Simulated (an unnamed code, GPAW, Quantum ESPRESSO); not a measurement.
# The valence band of W2C as photoemission sees it, part 4 of 8

Aim: the valence spectrum of W2C from He I to hard X-rays, and which orbitals make each feature.

unnamed code, Quantum ESPRESSO 7.5 and GPAW 26.7.0; DFT, PBE, plane-wave PAW, default files, scalar-relativistic (the session's first sound run).

So far. Step 3 (With spin–orbit coupling): Of the bands kept, 6 cross the Fermi level on this path (spinor bands, one electron each). Step 5 (The same cell in Quantum ESPRESSO): The run ends at a pressure of -4.41 GPa, with forces up to 0.010 eV/Å.

### Step 6. Quantum ESPRESSO: denser mesh

Level of this step: DFT, PBE, plane waves, ultrasoft GBRV pseudopotentials, scalar-relativistic (Quantum ESPRESSO).

The levels for the density of states are solved on the fixed potential, without another SCF cycle.

nscf.in reads:

```
&control
  calculation = 'nscf'
  prefix = 'pes'
  outdir = './tmp'
  pseudo_dir = './pp'
  verbosity = 'high'
/
&system
  ibrav = 0
  nat = 3
  ntyp = 2
  ecutwfc = 40.0
  ecutrho = 200.0
  occupations = 'smearing'
  nbnd = 26
  smearing = 'fd'
  degauss = 0.00367
/
&electrons
  conv_thr = 3e-09
  mixing_beta = 0.5
  electron_maxstep = 120
  diago_full_acc = .true.
/
ATOMIC_SPECIES
W 183.8400 w_pbe_v1.2.uspp.F.UPF
C 12.0110 c_pbe_v1.2.uspp.F.UPF
CELL_PARAMETERS angstrom
 3.070045642 0.000000000 0.000000000
 -1.535022821 2.658737517 0.000000000
 0.000000000 0.000000000 4.678428000
ATOMIC_POSITIONS crystal
W 0.666666667 0.333333333 0.253669000
W 0.333333333 0.666666667 0.746331000
C 0.000000000 0.000000000 0.000000000
K_POINTS automatic
24 24 12 0 0 0
```

Started as:

```console
OMP_NUM_THREADS=1 mpirun -n 2 pw.x -nk 2 -in nscf.in > nscf.out
```

Log:

```text
[banner, memory and clock lines left out]
Program PWSCF v.7.5 starts

          URL

     Atomic positions and unit cell read from directory:
     ./tmp/pes.save/

     Message from routine setup:
     using ibrav=0 with symmetry is DISCOURAGED, use correct ibrav instead

     G-vector sticks info

     bravais-lattice index     =            0
     lattice parameter (alat)  =       5.8015  a.u.
     unit-cell volume          =     257.7014 (a.u.)^3
     number of atoms/cell      =            3
     number of atomic types    =            2
     number of electrons       =        32.00
     number of Kohn-Sham states=           26
     kinetic-energy cutoff     =      40.0000  Ry
     charge density cutoff     =     200.0000  Ry
     Exchange-correlation= SLA  PW   PBE  PBE
                           (   1   4   3   4   0   0   0)

     celldm(1)=   5.801545  celldm(2)=   0.000000  celldm(3)=   0.000000
     celldm(4)=   0.000000  celldm(5)=   0.000000  celldm(6)=   0.000000

     crystal axes: (cart. coord. in units of alat)
               a(1) = (   1.000000   0.000000   0.000000 )
               a(2) = (  -0.500000   0.866025   0.000000 )
               a(3) = (   0.000000   0.000000   1.523895 )

     reciprocal axes: (cart. coord. in units 2 pi/alat)
               b(1) = (  1.000000  0.577350 -0.000000 )
               b(2) = (  0.000000  1.154701  0.000000 )
               b(3) = (  0.000000 -0.000000  0.656213 )

     PseudoPot. # 1 for W  read from file:
     ./pp/w_pbe_v1.2.uspp.F.UPF
     Pseudo is Ultrasoft + core correction, Zval = 14.0
     Generated by new atomic code, or converted to UPF format
     Using radial grid of  923 points,  8 beta functions with:
                l(1) =   0
                l(2) =   0
                l(3) =   0
                l(4) =   1
                l(5) =   1
                l(6) =   2
                l(7) =   2
                l(8) =   3
     Q(r) pseudized with  6 coefficients,  rinner =    1.350   1.350   1.350
                                                       1.350   1.350   1.350
                                                       1.350

     PseudoPot. # 2 for C  read from file:
     ./pp/c_pbe_v1.2.uspp.F.UPF
     Pseudo is Ultrasoft + core correction, Zval =  4.0
     Generated by new atomic code, or converted to UPF format
     Using radial grid of  721 points,  4 beta functions with:
                l(1) =   0
                l(2) =   0
                l(3) =   1
                l(4) =   1
     Q(r) pseudized with  8 coefficients,  rinner =    1.100   1.100   1.100

     atomic species   valence    mass     pseudopotential
     W                14.00   183.84000     W ( 1.00)
     C                 4.00    12.01100     C ( 1.00)

     12 Sym. Ops., with inversion, found

                                    s                        frac. trans.

      isym =  1     identity

 cryst.   s( 1) = (     1          0          0      )
                  (     0          1          0      )
                  (     0          0          1      )

 cart.    s( 1) = (  1.0000000 -0.0000000  0.0000000 )
                  (  0.0000000  1.0000000  0.0000000 )
                  (  0.0000000  0.0000000  1.0000000 )

      isym =  2     180 deg rotation - cart. axis [1,0,0]

 cryst.   s( 2) = (     1          0          0      )
                  (    -1         -1          0      )
                  (     0          0         -1      )

 cart.    s( 2) = (  1.0000000 -0.0000000  0.0000000 )
                  (  0.0000000 -1.0000000  0.0000000 )
                  (  0.0000000  0.0000000 -1.0000000 )

      isym =  3     120 deg rotation - cryst. axis [0,0,1]

 cryst.   s( 3) = (     0          1          0      )
                  (    -1         -1          0      )
                  (     0          0          1      )

 cart.    s( 3) = ( -0.5000000 -0.8660254  0.0000000 )
                  (  0.8660254 -0.5000000  0.0000000 )
                  (  0.0000000  0.0000000  1.0000000 )

      isym =  4     120 deg rotation - cryst. axis [0,0,-1]

 cryst.   s( 4) = (    -1         -1          0      )
                  (     1          0          0      )
                  (     0          0          1      )

 cart.    s( 4) = ( -0.5000000  0.8660254  0.0000000 )
                  ( -0.8660254 -0.5000000  0.0000000 )
                  (  0.0000000  0.0000000  1.0000000 )

      isym =  5     180 deg rotation - cryst. axis [0,1,0]

 cryst.   s( 5) = (    -1         -1          0      )
[...]
cart.    s( 5) = ( -0.5000000 -0.8660254  0.0000000 )
[...]
isym =  6     180 deg rotation - cryst. axis [1,1,0]

 cryst.   s( 6) = (     0          1          0      )
[...]
cart.    s( 6) = ( -0.5000000  0.8660254  0.0000000 )
[...]
isym =  7     inversion

 cryst.   s( 7) = (    -1          0          0      )
[...]
cart.    s( 7) = ( -1.0000000  0.0000000  0.0000000 )
[...]
isym =  8     inv. 180 deg rotation - cart. axis [1,0,0]

 cryst.   s( 8) = (    -1          0          0      )
[...]
cart.    s( 8) = ( -1.0000000  0.0000000  0.0000000 )
[...]
isym =  9     inv. 120 deg rotation - cryst. axis [0,0,1]

 cryst.   s( 9) = (     0         -1          0      )
[...]
cart.    s( 9) = (  0.5000000  0.8660254  0.0000000 )
[...]
isym = 10     inv. 120 deg rotation - cryst. axis [0,0,-1]

 cryst.   s(10) = (     1          1          0      )
[...]
cart.    s(10) = (  0.5000000 -0.8660254  0.0000000 )
[...]
isym = 11     inv. 180 deg rotation - cryst. axis [0,1,0]

 cryst.   s(11) = (     1          1          0      )
                  (     0         -1          0      )
                  (     0          0          1      )

 cart.    s(11) = (  0.5000000  0.8660254  0.0000000 )
                  (  0.8660254 -0.5000000  0.0000000 )
                  (  0.0000000  0.0000000  1.0000000 )

      isym = 12     inv. 180 deg rotation - cryst. axis [1,1,0]

 cryst.   s(12) = (     0         -1          0      )
                  (    -1          0          0      )
                  (     0          0          1      )

 cart.    s(12) = (  0.5000000 -0.8660254  0.0000000 )
                  ( -0.8660254 -0.5000000  0.0000000 )
                  (  0.0000000  0.0000000  1.0000000 )

   Cartesian axes

     site n.     atom                  positions (alat units)
         1        W      tau(   1) = (   0.5000000   0.2886751   0.3865650  )
         2        W      tau(   2) = (  -0.0000000   0.5773503   1.1373303  )
         3        C      tau(   3) = (   0.0000000   0.0000000   0.0000000  )

   Crystallographic axes

     site n.     atom                  positions (cryst. coord.)
         1        W      tau(   1) = (  0.6666667  0.3333333  0.2536690  )
         2        W      tau(   2) = (  0.3333333  0.6666667  0.7463310  )
         3        C      tau(   3) = (  0.0000000  0.0000000  0.0000000  )

     number of k points=   667  Fermi-Dirac smearing, width (Ry)=  0.0037
                       cart. coord. in units 2pi/alat
        k(    1) = (   0.0000000   0.0000000   0.0000000), wk =   0.0002894
        k(    2) = (   0.0000000   0.0000000   0.0546844), wk =   0.0005787
        k(    3) = (   0.0000000   0.0000000   0.1093688), wk =   0.0005787
        k(    4) = (   0.0000000   0.0000000   0.1640533), wk =   0.0005787
        k(    5) = (   0.0000000   0.0000000   0.2187377), wk =   0.0005787
        k(    6) = (   0.0000000   0.0000000   0.2734221), wk =   0.0005787
        k(    7) = (   0.0000000   0.0000000  -0.3281065), wk =   0.0002894
        k(    8) = (   0.0000000   0.0481125   0.0000000), wk =   0.0017361
        k(    9) = (   0.0000000   0.0481125   0.0546844), wk =   0.0017361
        k(   10) = (   0.0000000   0.0481125   0.1093688), wk =   0.0017361
        k(   11) = (   0.0000000   0.0481125   0.1640533), wk =   0.0017361
        k(   12) = (   0.0000000   0.0481125   0.2187377), wk =   0.0017361
        k(   13) = (   0.0000000   0.0481125   0.2734221), wk =   0.0017361
        k(   14) = (   0.0000000   0.0481125  -0.3281065), wk =   0.0017361
        k(   15) = (   0.0000000   0.0962250   0.0000000), wk =   0.0017361
        k(   16) = (   0.0000000   0.0962250   0.0546844), wk =   0.0017361
[...]
cryst. coord.
[...]
k(  515) = (  -0.0416667   0.3750000  -0.2500000), wk =   0.0034722
        k(  516) = (  -0.0416667   0.3750000  -0.3333333), wk =   0.0034722
        k(  517) = (  -0.0416667   0.3750000  -0.4166667), wk =   0.0034722
        k(  518) = (  -0.0416667   0.4166667  -0.0833333), wk =   0.0034722
        k(  519) = (  -0.0416667   0.4166667  -0.1666667), wk =   0.0034722
        k(  520) = (  -0.0416667   0.4166667  -0.2500000), wk =   0.0034722
        k(  521) = (  -0.0416667   0.4166667  -0.3333333), wk =   0.0034722
        k(  522) = (  -0.0416667   0.4166667  -0.4166667), wk =   0.0034722
        k(  523) = (  -0.0416667   0.4583333  -0.0833333)
[... cut ...]
00   0.0000   0.0000   0.0000
     0.0000   0.0000

          k =-0.0417 0.2165-0.2734 (  1085 PWs)   bands (ev):

   -53.4112 -53.3943 -17.8484 -17.7025 -17.5213 -17.5032 -17.4680 -17.4190
     7.7157  13.2856  14.9538  15.9294  17.5317  18.3646  18.6031  19.7292
    21.4893  22.1772  22.8296  23.3022  25.2788  26.9671  27.7463  28.0669
    33.3662  34.4743

     occupation numbers
     1.0000   1.0000   1.0000   1.0000   1.0000   1.0000   1.0000   1.0000
     1.0000   1.0000   1.0000   1.0000   1.0000   1.0000   1.0000   1.0000
     0.1485   0.0000   0.0000   0.0000   0.0000   0.0000   0.0000   0.0000
     0.0000   0.0000

          k =-0.0417 0.2646-0.0547 (  1094 PWs)   bands (ev):

   -53.4276 -53.3709 -17.9751 -17.7161 -17.6177 -17.5669 -17.4100 -17.2950
     7.6781  14.0566  14.2694  16.0394  17.5507  17.9573  19.0149  19.9700
    21.2055  21.6108  23.3667  23.6962  26.1644  26.5796  28.4134  30.9952
    31.5797  33.7895

     occupation numbers
     1.0000   1.0000   1.0000   1.0000   1.0000   1.0000   1.0000   1.0000
     1.0000   1.0000   1.0000   1.0000   1.0000   1.0000   1.0000   1.0000
     0.9809   0.0150   0.0000   0.0000   0.0000   0.0000   0.0000   0.0000
     0.0000   0.0000

          k =-0.0417 0.2646-0.1094 (  1093 PWs)   bands (ev):

   -53.4247 -53.3739 -17.9669 -17.6909 -17.6231 -17.5692 -17.4214 -17.3111
     7.7019  14.1279  14.2712  16.0859  17.4582  18.0168  19.0203  19.7679
    21.1005  21.6146  23.3698  23.7178  25.9505  26.6784  28.7912  30.2492
    32.5105  33.9516

     occupation numbers
     1.0000   1.0000   1.0000   1.0000   1.0000   1.0000   1.0000   1.0000
[...]
0.0000   0.0000

          k =-0.0417 0.2646-0.1641 (  1099 PWs)   bands (ev):

[...]
33.3165  34.2806

     occupation numbers
[...]
0.0000   0.0000

          k =-0.0417 0.2646-0.2187 (  1097 PWs)   bands (ev):

[...]
33.7115  34.3395

     occupation numbers
[...]
0.0000   0.0000

          k =-0.0417 0.2646-0.2734 (  1095 PWs)   bands (ev):

[...]
33.5127  34.0951

     occupation numbers
[...]
0.0000   0.0000

          k =-0.0417 0.3127-0.0547 (  1097 PWs)   bands (ev):

[...]
31.7486  33.5518

     occupation numbers
[...]
0.0000   0.0000

          k =-0.0417 0.3127-0.1094 (  1097 PWs)   bands (ev):

[...]
32.1843  33.7428

     occupation numbers
[...]
k =-0.0417 0.3127-0.1641 (  1099 PWs)   bands (ev):

[...]
occupation numbers
[...]
k =-0.0417 0.3127-0.2187 (  1098 PWs)   bands (ev):

[...]
occupation numbers
[...]
k =-0.0417 0.3127-0.2734 (  1103 PWs)   bands (ev):

[...]
occupation numbers
[...]
k =-0.0417 0.3608-0.0547 (  1101 PWs)   bands (ev):

[...]
occupation numbers
[...]
k =-0.0417 0.3608-0.1094 (  1104 PWs)   bands (ev):

[...]
occupation numbers
[...]
k =-0.0417 0.3608-0.1641 (  1104 PWs)   bands (ev):

[...]
occupation numbers
[...]
k =-0.0417 0.3608-0.2187 (  1101 PWs)   bands (ev):

[...]
occupation numbers
[...]
k =-0.0417 0.3608-0.2734 (  1104 PWs)   bands (ev):

[...]
occupation numbers
[...]
occupation numbers
[...]
k =-0.0417 0.5052-0.1094 (  1106 PWs)   bands (ev):

[...]
occupation numbers
[...]
k =-0.0417 0.5052-0.1641 (  1111 PWs)   bands (ev):

[...]
occupation numbers
[...]
k =-0.0417 0.5052-0.2187 (  1110 PWs)   bands (ev):

[...]
occupation numbers
[...]
k =-0.0417 0.5052-0.2734 (  1103 PWs)   bands (ev):

[...]
31.6890  33.3287

     occupation numbers
[...]
0.0000   0.0000

          k =-0.0417 0.5533-0.0547 (  1100 PWs)   bands (ev):

[...]
30.1170  33.7571

     occupation numbers
[...]
0.0000   0.0000

          k =-0.0417 0.5533-0.1094 (  1099 PWs)   bands (ev):

[...]
30.7884  33.4344

     occupation numbers
[...]
0.0000   0.0000   0.0000   0.0000   0.0000   0.0000   0.0000   0.0000
     0.0000   0.0000

          k =-0.0417 0.5533-0.1641 (  1105 PWs)   bands (ev):

   -53.3927 -53.3750 -18.0628 -17.9267 -17.6604 -17.5968 -17.4827 -17.4128
     8.5469  13.1203  15.3951  15.7851  16.6998  18.1205  19.3210  21.5328
    22.7736  23.3151  24.1512  24.4771  24.7026  27.2202  28.5008  29.3430
    31.4577  33.0763

     occupation numbers
     1.0000   1.0000   1.0000   1.0000   1.0000   1.0000   1.0000   1.0000
     1.0000   1.0000   1.0000   1.0000   1.0000   1.0000   1.0000   0.0680
     0.0000   0.0000   0.0000   0.0000   0.0000   0.0000   0.0000   0.0000
     0.0000   0.0000

          k =-0.0417 0.5533-0.2187 (  1109 PWs)   bands (ev):

   -53.3902 -53.3776 -18.0760 -17.9750 -17.6335 -17.5378 -17.5091 -17.4093
     8.5198  13.1078  15.3319  15.8918  1
```

This step gave:

* Fermi energy: 21.40 eV

[end of part 4 of 8]

[Logs are printed without paths, hosts, clocks, repeated set-up lines and the standing remarks that a program may print on its own settings, such as how far it seeks lower states.]

[Hosts, paths, dates, database ids (printed as entryN), source tags and the programs' standing remarks are cut or masked in the printed files.]

[Maps of the electrostatic potential energy from the unnamed code leave out the sawtooth potential of an applied field or a dipole correction, so their vacuum need not be flat; work functions include it.]

[Peak lists hold at most the 14 tallest peaks of each spectrum; further lines can be left out.]
